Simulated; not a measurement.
## Lattice dynamics of HgBr (Kuzminite, I4/mmm)

How does HgBr (Kuzminite, I4/mmm) vibrate, and is this structure a minimum?

Main program and level: unnamed code; DFT PBEsol, scalar-relativistic, plane waves, PAW.

Experimental background.

“In-depth Investigation of Hg2Br2 Crystal Growth and Evolution” (2019, pmc:6947549) quotes from earlier work for Hg2Br2, tetragonal (Hg2Br2 crystal, reference mode position): Raman mode (Eg, libration of linear molecules) 35.5 cm⁻¹ [peak position possibly quoted from literature; the paper's own spectra also show …]; Raman mode (Eg, zigzag deformation of molecules) 91 cm⁻¹ [peak position possibly quoted from literature; the paper's own spectra also show …]; Raman mode (A1g, Hg-Hg stretch) 136 cm⁻¹ [peak position possibly quoted from literature; the paper's own spectra also show …]; Raman mode (A1g, Br-Hg stretch) 221 cm⁻¹ [peak position possibly quoted from literature; the paper's own spectra also show …].

The database entry behind the starting cell is an old determination (1926), so it need not match the best structure at ambient conditions.

## 1. The starting structure

The structure is tetragonal, space group I4/mmm (No. 139). Conventional cell: a = 4.660 Å, b = 4.660 Å, c = 11.120 Å, α = 90.00°, β = 90.00°, γ = 90.00°. Nearest to Hg lie 5 Br at 2.57 to 3.32 Å and 1 Hg at 2.58 Å. Br has 5 Hg at 2.57 to 3.32 Å nearest. Farther neighbours and most contacts between anions are not listed.

## 2. Bringing the structure to rest

Harmonic phonons are second derivatives at a point where the forces vanish, and they are wanted at zero stress, so atoms and cell are relaxed first.

File input.yaml:

```yaml
crystal:
  lattice:
    - [-2.33, 2.33, 5.56]
    - [2.33, -2.33, 5.56]
    - [2.33, 2.33, -5.56]
  atoms:
    - { symbol: Hg, position: [0.116, 0.116, 0.0] }
    - { symbol: Hg, position: [0.884, 0.884, 0.0] }
    - { symbol: Br, position: [0.347, 0.347, 0.0] }
    - { symbol: Br, position: [0.653, 0.653, 0.0] }
kpoints:
  mp_grid: { grid: [8, 8, 8] }
hamiltonian:
  xc: pbesol
scf:
  occupations: { method: gaussian, width: 0.02 }
output:
  forces: true
  stress: true
  eigenvalues: true
  write_density: true
  write_potential: true
  elf: true
  volumetric_format: npy
relax:
  adjacent_minimum: "off"
  f_tol: 0.005
  max_steps: 80
  cell: { stress_tol: 0.05 }
```

The run is started by

```console
> dft run input.yaml --threads 4 --pin off --max-ram 14336MiB --backend cpu --events-out ev --progress --plain --runs-dir out
```

Numbers of over 12 decimals in the logs are rounded to 6 here.

Log:

```text
Engine: dft, aarch64-unknown-linux-gnu
Pseudopotentials: kind: paw
Pseudopotential: Hg, paw, valence charge 20, recommended cutoff 420 eV (normal), Hg.paw
Pseudopotential: Br, paw, valence charge 7, recommended cutoff 420 eV (normal), Br.paw
Functional definition: PBEsol
  exchange = pbesol_x
  correlation = pbesol_c
Crystal: 4 atoms, lattice volume = 120.739 Å³
Basis set: ecut = 420 eV, 2339 PW (Γ), exchange–correlation on 90×90×90 points (8 copies of the dense FFT grid, shifted against one another)
Bands: 33, of which v1, the nominal top of the filled ones, is band 27 counted from 1 (26 counted from 0)
Symmetry: 16 space group operations
Space group: I4/mmm (ITA 139), of the structure as read, at distance tolerance 4.9e-5 Å
k-points: 59 of 512
Non-local potential: Hg, projectors of the file, l = 0: 3, l = 1: 2, l = 2: 2, l = 3: 1
Non-local potential: Br, projectors of the file, l = 0: 2, l = 1: 2, l = 2: 2
PAW form: soft (Blöchl's): semilocal exchange-correlation on the pseudo side does not see the compensation charge
PAW frozen core: Hg, regenerated for the run's functional, and the local potential with it (the file was generated under x = pbe(κ = 0.804, μ = 0.219515), c = pbe(β = 0.066725))
PAW frozen core: Br, regenerated for the run's functional, and the local potential with it (the file was generated under x = pbe(κ = 0.804, μ = 0.219515), c = pbe(β = 0.066725))
PAW one-centre angular grid: Hg, 590 points (default); XC on 64 Gauss nodes
PAW one-centre angular grid: Br, 110 points (default); XC on 64 Gauss nodes
Initial density: superposition of atomic densities (neutral atoms: chi_scale 0, normalization atom), corrected by the library's trained network
Initial wavefunctions: pseudopotential atomic-orbital guess
Functional: x = pbesol(κ = 0.804, μ = 0.123457), c = pbesol(β = 0.046)
SCF iter   1: F=—  HF=-32810.569076 eV  |F-HF|=—  |Δ(HF+E_count)|=         —  Δρ=2.33e-3  dr2=8.42e-3  ethr=1.77e-3  ⟨swp⟩=7.4  Hψ=8784  notcnv=0
preconditioner: auto → Resta (q_TF=auto, 2.386 Å⁻¹)  ε∞=4.9  [insulator: Δε(μ)=1.937 eV  Ē_g=10.586 eV  σ=0.020 eV  W_gap=1.00  n_scr=32 (ndim 8)  ℏωp=20.8 eV  f_vac=0.083  D(μ)=0.00/eV (n_scr^D=0)  ε∞_Penn≈4.9]
SCF iter   2: F=—  HF=-32810.569237 eV  |F-HF|=—  |Δ(HF+E_count)|=   1.61e-4  Δρ=1.27e-3  dr2=2.65e-3  ethr=1.56e-5  ⟨swp⟩=3.0  Hψ=4290  notcnv=0  defer=82
SCF iter   3: F=—  HF=-32810.568798 eV  |F-HF|=—  |Δ(HF+E_count)|=   4.39e-4  Δρ=3.06e-4  dr2=1.41e-4  ethr=4.91e-6  ⟨swp⟩=2.0  Hψ=3103  notcnv=0  defer=82
SCF iter   4: F=—  HF=-32810.568805 eV  |F-HF|=—  |Δ(HF+E_count)|=   7.10e-6  Δρ=1.26e-4  dr2=2.48e-5  ethr=2.60e-7  ⟨swp⟩=2.1  Hψ=2625  notcnv=0  defer=82
SCF iter   5: F=—  HF=-32810.568757 eV  |F-HF|=—  |Δ(HF+E_count)|=   4.78e-5  Δρ=3.14e-5  dr2=2.09e-6  ethr=4.58e-8  ⟨swp⟩=2.1  Hψ=2850  notcnv=0  defer=82
SCF iter   6: F=—  HF=-32810.568760 eV  |F-HF|=—  |Δ(HF+E_count)|=   3.18e-6  Δρ=1.06e-5  dr2=1.67e-7  ethr=3.87e-9  ⟨swp⟩=2.0  Hψ=2974  notcnv=0  defer=82
SCF iter   7: F=-32810.568761 eV  HF=-32810.568761 eV  |F-HF|=6.48e-9  |Δ(HF+E_count)|=   3.62e-7  Δρ=2.70e-6  dr2=8.15e-9  ethr=1.85e-10  ⟨swp⟩=14.0  Hψ=15013  notcnv=0
SCF 1 converged in 7 iterations: F = -32810.568761 eV  dr2 = 8.15e-9
  greatest PAW one-centre occupation: 1.000 electrons in one spin orbital (limit 2), on the Hg atom at site 1 (counted from 0), in its partial waves of l = 0
relax step   1: F+E_penalty+E_count = -32810.56876082 eV  Δ(F+E_penalty+E_count) = +0.000e0 eV  max|allowed force component| = 1.048e-1 eV/Å  Δτ_max = 0.0000 Å  P = -0.362 GPa  Ω = 120.739 Å³  (7 SCF iters, dr2 threshold 1.00e-7 eV, accepted)
Crystal: 4 atoms, lattice volume = 119.732 Å³
Basis set: ecut = 420 eV, 2355 PW (Γ), exchange–correlation on 90×90×90 points (8 copies of the dense FFT grid, shifted against one another)
Initial density: handed on by an earlier stage of this run
Initial wavefunctions: those handed on with the density
iter 1 solved again at ethr=1.32e-5 eV; its pass at ethr=3.10e-3 eV (dr2=7.12e-3 eV) is discarded
SCF iter   1: F=—  HF=-32810.571120 eV  |F-HF|=—  |Δ(HF+E_count)|=         —  Δρ=2.69e-3  dr2=7.18e-3  ethr=1.32e-5  ⟨swp⟩=2.6  Hψ=11149  notcnv=0
preconditioner: auto → Resta (q_TF=auto, 2.389 Å⁻¹)  ε∞=4.8  [insulator: Δε(μ)=2.092 eV  Ē_g=10.666 eV  σ=0.020 eV  W_gap=1.00  n_scr=32 (ndim 8)  ℏωp=20.9 eV  f_vac=0.075  D(μ)=0.00/eV (n_scr^D=0)  ε∞_Penn≈4.8]
SCF iter   2: F=—  HF=-32810.569615 eV  |F-HF|=—  |Δ(HF+E_count)|=   1.51e-3  Δρ=1.38e-3  dr2=1.45e-3  ethr=1.32e-5  ⟨swp⟩=2.7  Hψ=3050  notcnv=0
SCF iter   3: F=—  HF=-32810.569316 eV  |F-HF|=—  |Δ(HF+E_count)|=   2.99e-4  Δρ=2.30e-4  dr2=5.71e-5  ethr=2.68e-6  ⟨swp⟩=2.0  Hψ=2934  notcnv=0
SCF iter   4: F=—  HF=-32810.569238 eV  |F-HF|=—  |Δ(HF+E_count)|=   7.83e-5  Δρ=5.43e-5  dr2=5.84e-6  ethr=1.06e-7  ⟨swp⟩=2.0  Hψ=2879  notcnv=0
SCF iter   5: F=—  HF=-32810.569239 eV  |F-HF|=—  |Δ(HF+E_count)|=   1.03e-6  Δρ=2.20e-5  dr2=7.75e-7  ethr=1.08e-8  ⟨swp⟩=2.3  Hψ=3003  notcnv=0
SCF iter   6: F=-32810.569239 eV  HF=-32810.569239 eV  |F-HF|=3.63e-8  |Δ(HF+E_count)|=   5.63e-7  Δρ=4.00e-6  dr2=2.51e-8  ethr=7.41e-10  ⟨swp⟩=11.9  Hψ=15694  notcnv=0
SCF 2 converged in 6 iterations: F = -32810.569239 eV  dr2 = 2.51e-8
relax step   2: F+E_penalty+E_count = -32810.56923939 eV  Δ(F+E_penalty+E_count) = -4.786e-4 eV  max|allowed force component| = 1.130e-1 eV/Å  Δτ_max = 0.0579 Å  P = +0.100 GPa  Ω = 119.732 Å³  energy of the carried Pulay correction = +1.667e-4 eV  (6 SCF iters, dr2 threshold 4.00e-7 eV, accepted)
Crystal: 4 atoms, lattice volume = 118.465 Å³
Basis set: ecut = 420 eV, 2323 PW (Γ), exchange–correlation on 90×90×90 points (8 copies of the dense FFT grid, shifted against one another)
iter 1 solved again at ethr=5.39e-6 eV; its pass at ethr=3.10e-3 eV (dr2=2.91e-3 eV) is discarded
SCF iter   1: F=—  HF=-32810.573590 eV  |F-HF|=—  |Δ(HF+E_count)|=         —  Δρ=1.99e-3  dr2=3.14e-3  ethr=5.39e-6  ⟨swp⟩=2.7  Hψ=11493  notcnv=0
preconditioner: auto → Resta (q_TF=auto, 2.393 Å⁻¹)  ε∞=4.9  [insulator: Δε(μ)=1.960 eV  Ē_g=10.682 eV  σ=0.020 eV  W_gap=1.00  n_scr=32 (ndim 8)  ℏωp=21.0 eV  f_vac=0.069  D(μ)=0.00/eV (n_scr^D=0)  ε∞_Penn≈4.9]
SCF iter   2: F=—  HF=-32810.572896 eV  |F-HF|=—  |Δ(HF+E_count)|=   6.94e-4  Δρ=1.04e-3  dr2=6.52e-4  ethr=5.39e-6  ⟨swp⟩=2.2  Hψ=2944  notcnv=0
SCF iter   3: F=—  HF=-32810.572761 eV  |F-HF|=—  |Δ(HF+E_count)|=   1.35e-4  Δρ=1.78e-4  dr2=3.09e-5  ethr=1.21e-6  ⟨swp⟩=2.2  Hψ=2439  notcnv=0
SCF iter   4: F=—  HF=-32810.572687 eV  |F-HF|=—  |Δ(HF+E_count)|=   7.41e-5  Δρ=4.22e-5  dr2=2.46e-6  ethr=5.72e-8  ⟨swp⟩=2.0  Hψ=2907  notcnv=0
SCF iter   5: F=-32810.572688 eV  HF=-32810.572687 eV  |F-HF|=1.52e-7  |Δ(HF+E_count)|=   5.31e-7  Δρ=1.42e-5  dr2=2.46e-7  ethr=7.41e-10  ⟨swp⟩=12.1  Hψ=16159  notcnv=0
SCF 3 converged in 5 iterations: F = -32810.572688 eV  dr2 = 2.46e-7
relax step   3: F+E_penalty+E_count = -32810.57268758 eV  Δ(F+E_penalty+E_count) = -3.448e-3 eV  max|allowed force component| = 3.762e-2 eV/Å  Δτ_max = 0.0389 Å  P = +0.152 GPa  Ω = 118.465 Å³  energy of the carried Pulay correction = +3.787e-4 eV  (5 SCF iters, dr2 threshold 4.00e-7 eV, accepted)
[...]
relax step   4: F+E_penalty+E_count = -32810.57286074 eV  Δ(F+E_penalty+E_count) = -1.732e-4 eV  max|allowed force component| = 1.429e-2 eV/Å  Δτ_max = 0.0036 Å  P = +0.027 GPa  Ω = 119.000 Å³  energy of the carried Pulay correction = +2.889e-4 eV  (4 SCF iters, dr2 threshold 2.66e-7 eV, accepted)
[...]
relax step   5: F+E_penalty+E_count = -32810.57296188 eV  Δ(F+E_penalty+E_count) = -1.011e-4 eV  max|allowed force component| = 9.446e-4 eV/Å  Δτ_max = 0.0010 Å  P = -0.001 GPa  Ω = 118.850 Å³  energy of the carried Pulay correction = +3.140e-4 eV  (4 SCF iters, dr2 threshold 3.45e-8 eV, accepted)
Initial wavefunctions: pseudopotential atomic-orbital guess (no wavefunctions were taken with the density)
iter 1 solved again at ethr=5.48e-7 eV; its pass at ethr=3.10e-3 eV (dr2=2.96e-4 eV) is discarded
SCF iter   1: F=—  HF=-32810.572726 eV  |F-HF|=—  |Δ(HF+E_count)|=         —  Δρ=6.57e-5  dr2=2.30e-7  ethr=5.48e-7  ⟨swp⟩=4.1  Hψ=14495  notcnv=0
eigensolver tolerance schedule: the retry pair's looser diagonalisation over-reported the residual by 1288.52 of it (diagonalisation noise at 0.30 of the residual, at the tolerance the schedule requests for it); recorded, not acted on — ethr = c·dr2/N_el stays at c = 1.0e-1
preconditioner: auto → Resta (q_TF=auto, 2.392 Å⁻¹)  ε∞=4.9  [insulator: Δε(μ)=1.961 eV  Ē_g=10.661 eV  σ=0.020 eV  W_gap=1.00  n_scr=32 (ndim 8)  ℏωp=21.0 eV  f_vac=0.070  D(μ)=0.00/eV (n_scr^D=0)  ε∞_Penn≈4.9]
SCF iter   2: F=—  HF=-32810.572679 eV  |F-HF|=—  |Δ(HF+E_count)|=   4.74e-5  Δρ=3.32e-5  dr2=5.86e-8  ethr=4.25e-10  ⟨swp⟩=3.3  Hψ=4437  notcnv=0
SCF iter   3: F=—  HF=-32810.572691 eV  |F-HF|=—  |Δ(HF+E_count)|=   1.21e-5  Δρ=1.87e-6  dr2=8.19e-10  ethr=1.08e-10  ⟨swp⟩=2.2  Hψ=2906  notcnv=0
SCF iter   4: F=—  HF=-32810.572691 eV  |F-HF|=—  |Δ(HF+E_count)|=   2.87e-8  Δρ=3.61e-7  dr2=1.65e-10  ethr=1.52e-12  ⟨swp⟩=2.2  Hψ=3076  notcnv=0
SCF iter   5: F=-32810.572691 eV  HF=-32810.572691 eV  |F-HF|=7.28e-12  |Δ(HF+E_count)|=  6.84e-10  Δρ=1.12e-7  dr2=1.26e-11  ethr=1.00e-12  ⟨swp⟩=7.0  Hψ=9923  notcnv=0
SCF 6 converged in 5 iterations: F = -32810.572691 eV  dr2 = 1.26e-11
relax step   6: F+E_penalty+E_count = -32810.57269099 eV  Δ(F+E_penalty+E_count) = +2.709e-4 eV  max|allowed force component| = 8.964e-4 eV/Å  Δτ_max = 0.0000 Å  P = -0.000 GPa  Ω = 118.850 Å³  stress off target by 1.23e-2 GPa  SCF on the basis re-selected at this cell (its energy is not comparable with the rows above)  (5 SCF iters)
basis re-selected at this cell: Δ(F+E_penalty+E_count) = +2.709e-4 eV, ΔP = +0.001 GPa vs the last step (what re-selecting the basis moved, of the pressure what is left beyond the Pulay correction that the steps carried, after the strain that the cell walked since its last selection, with what the two solves' SCF thresholds leave and, on support functions, any second-order correction that the steps lacked; it is no m [...]
SCF converged after 5 iterations
Free energy (F): -32810.572691 eV
Harris-Foulkes:  -32810.572691 eV  (|F-HF|=7.28e-12)
Internal energy: -32810.572691 eV  (E = F + TS)
E sigma→0 (E₀):  -32810.572691 eV
Fermi energy:    7.067728 eV
--- Per-component energies (eV) ---
  E_band       = -1061.686649
  E_kinetic    = 1472.908615
  E_local      = -7521.732952  (includes V_loc(G=0)·N_el)
  E_nonlocal   = 294.996439
  E_hartree    = 3166.268197
  E_xc         = -958.554407
  E_vxc        = -727.936921  (∫ρ·V_xc dr)
  E_paw        = -24008.142214  (= ΣΔE_a)
  E_vpaw       = -912.460346  (= ΣTr[D̂ρ^β])
  E_aug_tail   = 0.001811  (compensation charges beyond the density's cutoff)
  E_ewald      = -5257.160024
  E_core_change = 0.841843  (= ΣΔE_core)
  E_smearing   = -0.000000  (= −TS)
  E_closure    = 0.000000  (closes the sum)
  Σ components = -32810.572691   (vs F -32810.572691, Δ=0.00e0)
--- Forces (eV/Å), atoms counted from 1 ---
  atom   1  Hg    -0.00000000     0.00000000    -0.00089638
  atom   2  Hg     0.00000000     0.00000000     0.00089638
  atom   3  Br     0.00000000    -0.00000000     0.00076143
  atom   4  Br    -0.00000000     0.00000000    -0.00076143
  max |Σ_I F_I| component: 1.69e-17 eV/Å
--- Stress (GPa, compression-positive) ---
       -0.006359       0.000000       0.000000
        0.000000      -0.006359       0.000000
        0.000000       0.000000       0.012301
  P = ⅓ Tr σ = -0.0001 GPa (-0.001 kbar)
--- Band table (eV; the first three rows and the last of 59) ---
  k-point 0: bands = [... 23 lower, 4.3298, 4.3298, 4.8015, 4.8015, 9.1343, 11.9047, 11.9047, 12.8451, ... 2 higher]
  k-point 1: bands = [... 23 lower, 4.2360, 4.7475, 4.8725, 5.3854, 9.2329, 10.7080, 11.4366, 13.1169, ... 2 higher]
  k-point 2: bands = [... 23 lower, 4.0090, 4.5881, 5.4581, 5.4942, 9.4580, 10.4360, 10.9482, 12.4488, ... 2 higher]
  k-point 58: bands = [... 23 lower, 3.8180, 5.0822, 5.0822, 5.3328, 8.4887, 11.3758, 12.4743, 13.3128, ... 2 higher]
--- Relaxed structure (5 steps of the walk, 5 accepted, 1 SCFs on fresh bases) ---
  F+E_penalty+E_count = -32810.57269099 eV   max|allowed force component| = 8.964e-4 eV/Å   (the final SCF, on the basis selected at the relaxed cell)
  cell:  # Å, volume = 118.8504 Å³
    - [-2.306280, 2.306280, 5.586204]
    - [2.306280, -2.306280, 5.586204]
    - [2.306280, 2.306280, -5.586204]
  atoms:
    - { symbol: Hg, position: [0.115455, 0.115455, 0] }
    - { symbol: Hg, position: [0.884545, 0.884545, 0] }
    - { symbol: Br, position: [0.344959, 0.344959, 0] }
    - { symbol: Br, position: [0.655041, 0.655041, 0] }
```

Elapsed: 16 s, on 4 threads of Arm Neoverse V2, shared host; peak memory 0.57 GiB.

Step by step:

```csv
step,energy less that of the first step (eV),largest force component (eV/Å),pressure (GPa),volume (Å³)
1,0.0000,0.1048,-0.36,120.74
2,-0.0005,0.1130,0.10,119.73
3,-0.0039,0.0376,0.15,118.46
4,-0.0041,0.0143,0.03,119.00
5,-0.0042,0.0009,0.00,118.85
6*,-0.0039,0.0009,0.00,118.85
```

Relaxation steps marked * repeat the geometry before them on a plane-wave basis chosen anew for their cell, so energy and pressure can jump there.

Forces are held to the 16 operations that the run works with; a distortion that breaks them can't arise in this run.

```csv
"conventional cell, symmetrised",before,after,change
a (Å),4.660,4.613,-1.0 %
b (Å),4.660,4.613,-1.0 %
c (Å),11.120,11.172,+0.5 %
volume (Å³/atom),30.18,29.71,-1.6 %
```

The atoms that moved most (Å, as changes of fractional coordinates times the final cell):

```csv
atom,dx,dy,dz,length
Br4,0.000,0.000,0.023,0.023
Br3,0.000,0.000,-0.023,0.023
Hg1,0.000,0.000,-0.006,0.006
Hg2,0.000,0.000,0.006,0.006
```

This step gave:

```
pressure           : -1.39e-4 GPa
gap on the k-mesh  : 1.961 eV
volume per atom    : 29.71 Å³
direct gap on mesh : 2.640 eV
```

Valence density in the ac plane of the conventional cell at fractional y = 0.000, with atoms of Hg and Br within 0.2 Å of it. It is the smooth field of the valence electrons, not physical close to the nuclei.

Ten steps, logarithmic in the rise over the least value, from '_' (0 e/Å³) to '@' (16 e/Å³), each cell a mean:
```
==--::..____________..::--==
%%##++::..__________..--**%%
@@%%**--..__________::==##@@
@@##++::..__________..==**%%
++==::..______________::--++
--::::..______________..::--
====--..____________..::--==
--====::..__________..--==--
::====::..__________::--==--
====--::____________..::--==
::::..________________..::::
____________________________
....______________________..
----::..______________..::--
====--::..__________..--====
..====::..__________::--==--
====--::..__________..--====
----::..____________..::----
--::::..______________..::--
**++--..____________..::==**
@@%%**--..__________..==##@@
@@%%**--..__________::==##@@
##**==::____________..--++##
----::..______________..::--
```
Columns run along a (4.6 Å), rows up along c (11.2 Å), edges of the conventional cell, whose origin can differ from the input's. Atoms in or near the plane, at fractional coordinates: Hg at (0.00, 0.12), Hg at (0.00, 0.88), Br at (0.00, 0.34), Br at (0.00, 0.66).

Electrostatic potential energy in the ac plane of the conventional cell at fractional y = 0.000, with atoms of Hg and Br within 0.2 Å of it. With pseudopotentials it is smooth inside the atoms' cores, unlike the true potential.

Ten even steps from '_' (-62 eV) to '@' (12 eV), each cell a mean:
```
**##%%@@@@@@@@@@@@@@@@@@%%##
----**%%@@@@@@@@@@@@@@##==--
----==%%@@@@@@@@@@@@@@**----
----++%%@@@@@@@@@@@@@@##==--
**##%%@@@@@@@@@@@@@@@@@@##**
%%%%@@@@@@@@@@@@@@@@@@@@@@%%
==**%%@@@@@@@@@@@@@@@@@@##++
____++@@@@@@@@@@@@@@@@##::__
____++@@@@@@@@@@@@@@@@##::__
--++%%@@@@@@@@@@@@@@@@@@**--
%%@@@@@@@@@@@@@@@@@@@@@@@@@@
@@@@@@@@@@@@@@@@@@@@@@@@@@@@
@@@@@@@@@@@@@@@@@@@@@@@@@@@@
##%%@@@@@@@@@@@@@@@@@@@@%%##
__::##@@@@@@@@@@@@@@@@%%==..
____==%%@@@@@@@@@@@@@@##..__
__::**@@@@@@@@@@@@@@@@%%==..
**##@@@@@@@@@@@@@@@@@@@@%%##
%%%%@@@@@@@@@@@@@@@@@@@@@@%%
==++##@@@@@@@@@@@@@@@@%%**==
----++%%@@@@@@@@@@@@@@**----
----==%%@@@@@@@@@@@@@@**----
==++##@@@@@@@@@@@@@@@@%%**==
%%%%@@@@@@@@@@@@@@@@@@@@@@%%
```
Columns run along a (4.6 Å; values clipped at the 3rd and 97th percentile), rows up along c (11.2 Å), edges of the conventional cell, whose origin can differ from the input's. Atoms in or near the plane, at fractional coordinates: Hg at (0.00, 0.12), Hg at (0.00, 0.88), Br at (0.00, 0.34), Br at (0.00, 0.66).

ELF in the ac plane of the conventional cell at fractional y = 0.000, with atoms of Hg and Br within 0.2 Å of it. It is the smooth field of the valence electrons, not physical close to the nuclei.

Values, 24 rows by 14 columns, each cell a mean:
```
0.34 0.34 0.32 0.29 0.20 0.07 0.01 0.01 0.03 0.13 0.25 0.30 0.33 0.34
0.53 0.47 0.40 0.32 0.22 0.08 0.02 0.01 0.04 0.15 0.28 0.36 0.44 0.51
0.71 0.55 0.47 0.35 0.23 0.08 0.02 0.02 0.04 0.15 0.29 0.42 0.50 0.63
0.58 0.50 0.42 0.31 0.18 0.06 0.02 0.02 0.03 0.11 0.25 0.37 0.47 0.54
0.33 0.31 0.25 0.19 0.10 0.03 0.01 0.01 0.02 0.06 0.14 0.22 0.28 0.32
0.49 0.46 0.38 0.25 0.11 0.03 0.01 0.01 0.02 0.06 0.18 0.32 0.43 0.48
0.69 0.76 0.75 0.61 0.33 0.09 0.02 0.01 0.04 0.20 0.48 0.69 0.77 0.71
0.11 0.44 0.85 0.81 0.58 0.18 0.03 0.02 0.07 0.37 0.72 0.86 0.70 0.21
0.06 0.39 0.86 0.84 0.61 0.19 0.03 0.02 0.07 0.39 0.76 0.88 0.71 0.15
0.62 0.77 0.85 0.74 0.44 0.11 0.02 0.02 0.04 0.24 0.62 0.82 0.84 0.69
0.69 0.65 0.57 0.39 0.16 0.04 0.01 0.01 0.02 0.08 0.27 0.49 0.62 0.67
0.17 0.16 0.11 0.06 0.03 0.01 0.01 0.01 0.01 0.02 0.04 0.09 0.14 0.17
0.34 0.31 0.24 0.14 0.05 0.02 0.01 0.01 0.01 0.03 0.09 0.19 0.28 0.34
0.77 0.77 0.72 0.55 0.25 0.06 0.02 0.01 0.03 0.13 0.41 0.65 0.75 0.77
0.39 0.68 0.87 0.80 0.52 0.14 0.03 0.02 0.06 0.31 0.69 0.86 0.81 0.48
0.01 0.31 0.85 0.85 0.62 0.20 0.03 0.02 0.08 0.41 0.77 0.88 0.65 0.07
0.31 0.58 0.83 0.76 0.51 0.15 0.02 0.01 0.06 0.32 0.66 0.82 0.78 0.41
0.73 0.71 0.63 0.47 0.24 0.06 0.01 0.01 0.03 0.13 0.35 0.57 0.69 0.72
0.35 0.33 0.27 0.19 0.09 0.03 0.01 0.01 0.02 0.05 0.14 0.23 0.31 0.34
0.42 0.38 0.31 0.23 0.12 0.04 0.02 0.01 0.02 0.08 0.18 0.27 0.35 0.41
0.66 0.53 0.46 0.34 0.20 0.07 0.02 0.02 0.03 0.13 0.27 0.40 0.50 0.60
0.67 0.54 0.46 0.35 0.23 0.08 0.02 0.02 0.04 0.15 0.29 0.41 0.49 0.60
0.45 0.42 0.36 0.30 0.21 0.08 0.02 0.01 0.04 0.14 0.27 0.33 0.39 0.43
0.33 0.33 0.32 0.28 0.19 0.07 0.01 0.01 0.03 0.12 0.24 0.31 0.32 0.33
```
Columns run along a (4.6 Å), rows up along c (11.2 Å), edges of the conventional cell, whose origin can differ from the input's. Atoms in or near the plane, at fractional coordinates: Hg at (0.00, 0.12), Hg at (0.00, 0.88), Br at (0.00, 0.34), Br at (0.00, 0.66).

In this step the volume went from 30.18 to 29.71 Å³/atom.

(Continued in part 2 of 2.)

[Logs are printed without paths, hosts, clocks, repeated set-up lines and the standing remarks that a program may print on its own settings, such as how far it seeks lower states.]

[Hosts, paths, dates, database ids (printed as entryN), source tags and the programs' standing remarks are cut or masked in the printed files.]
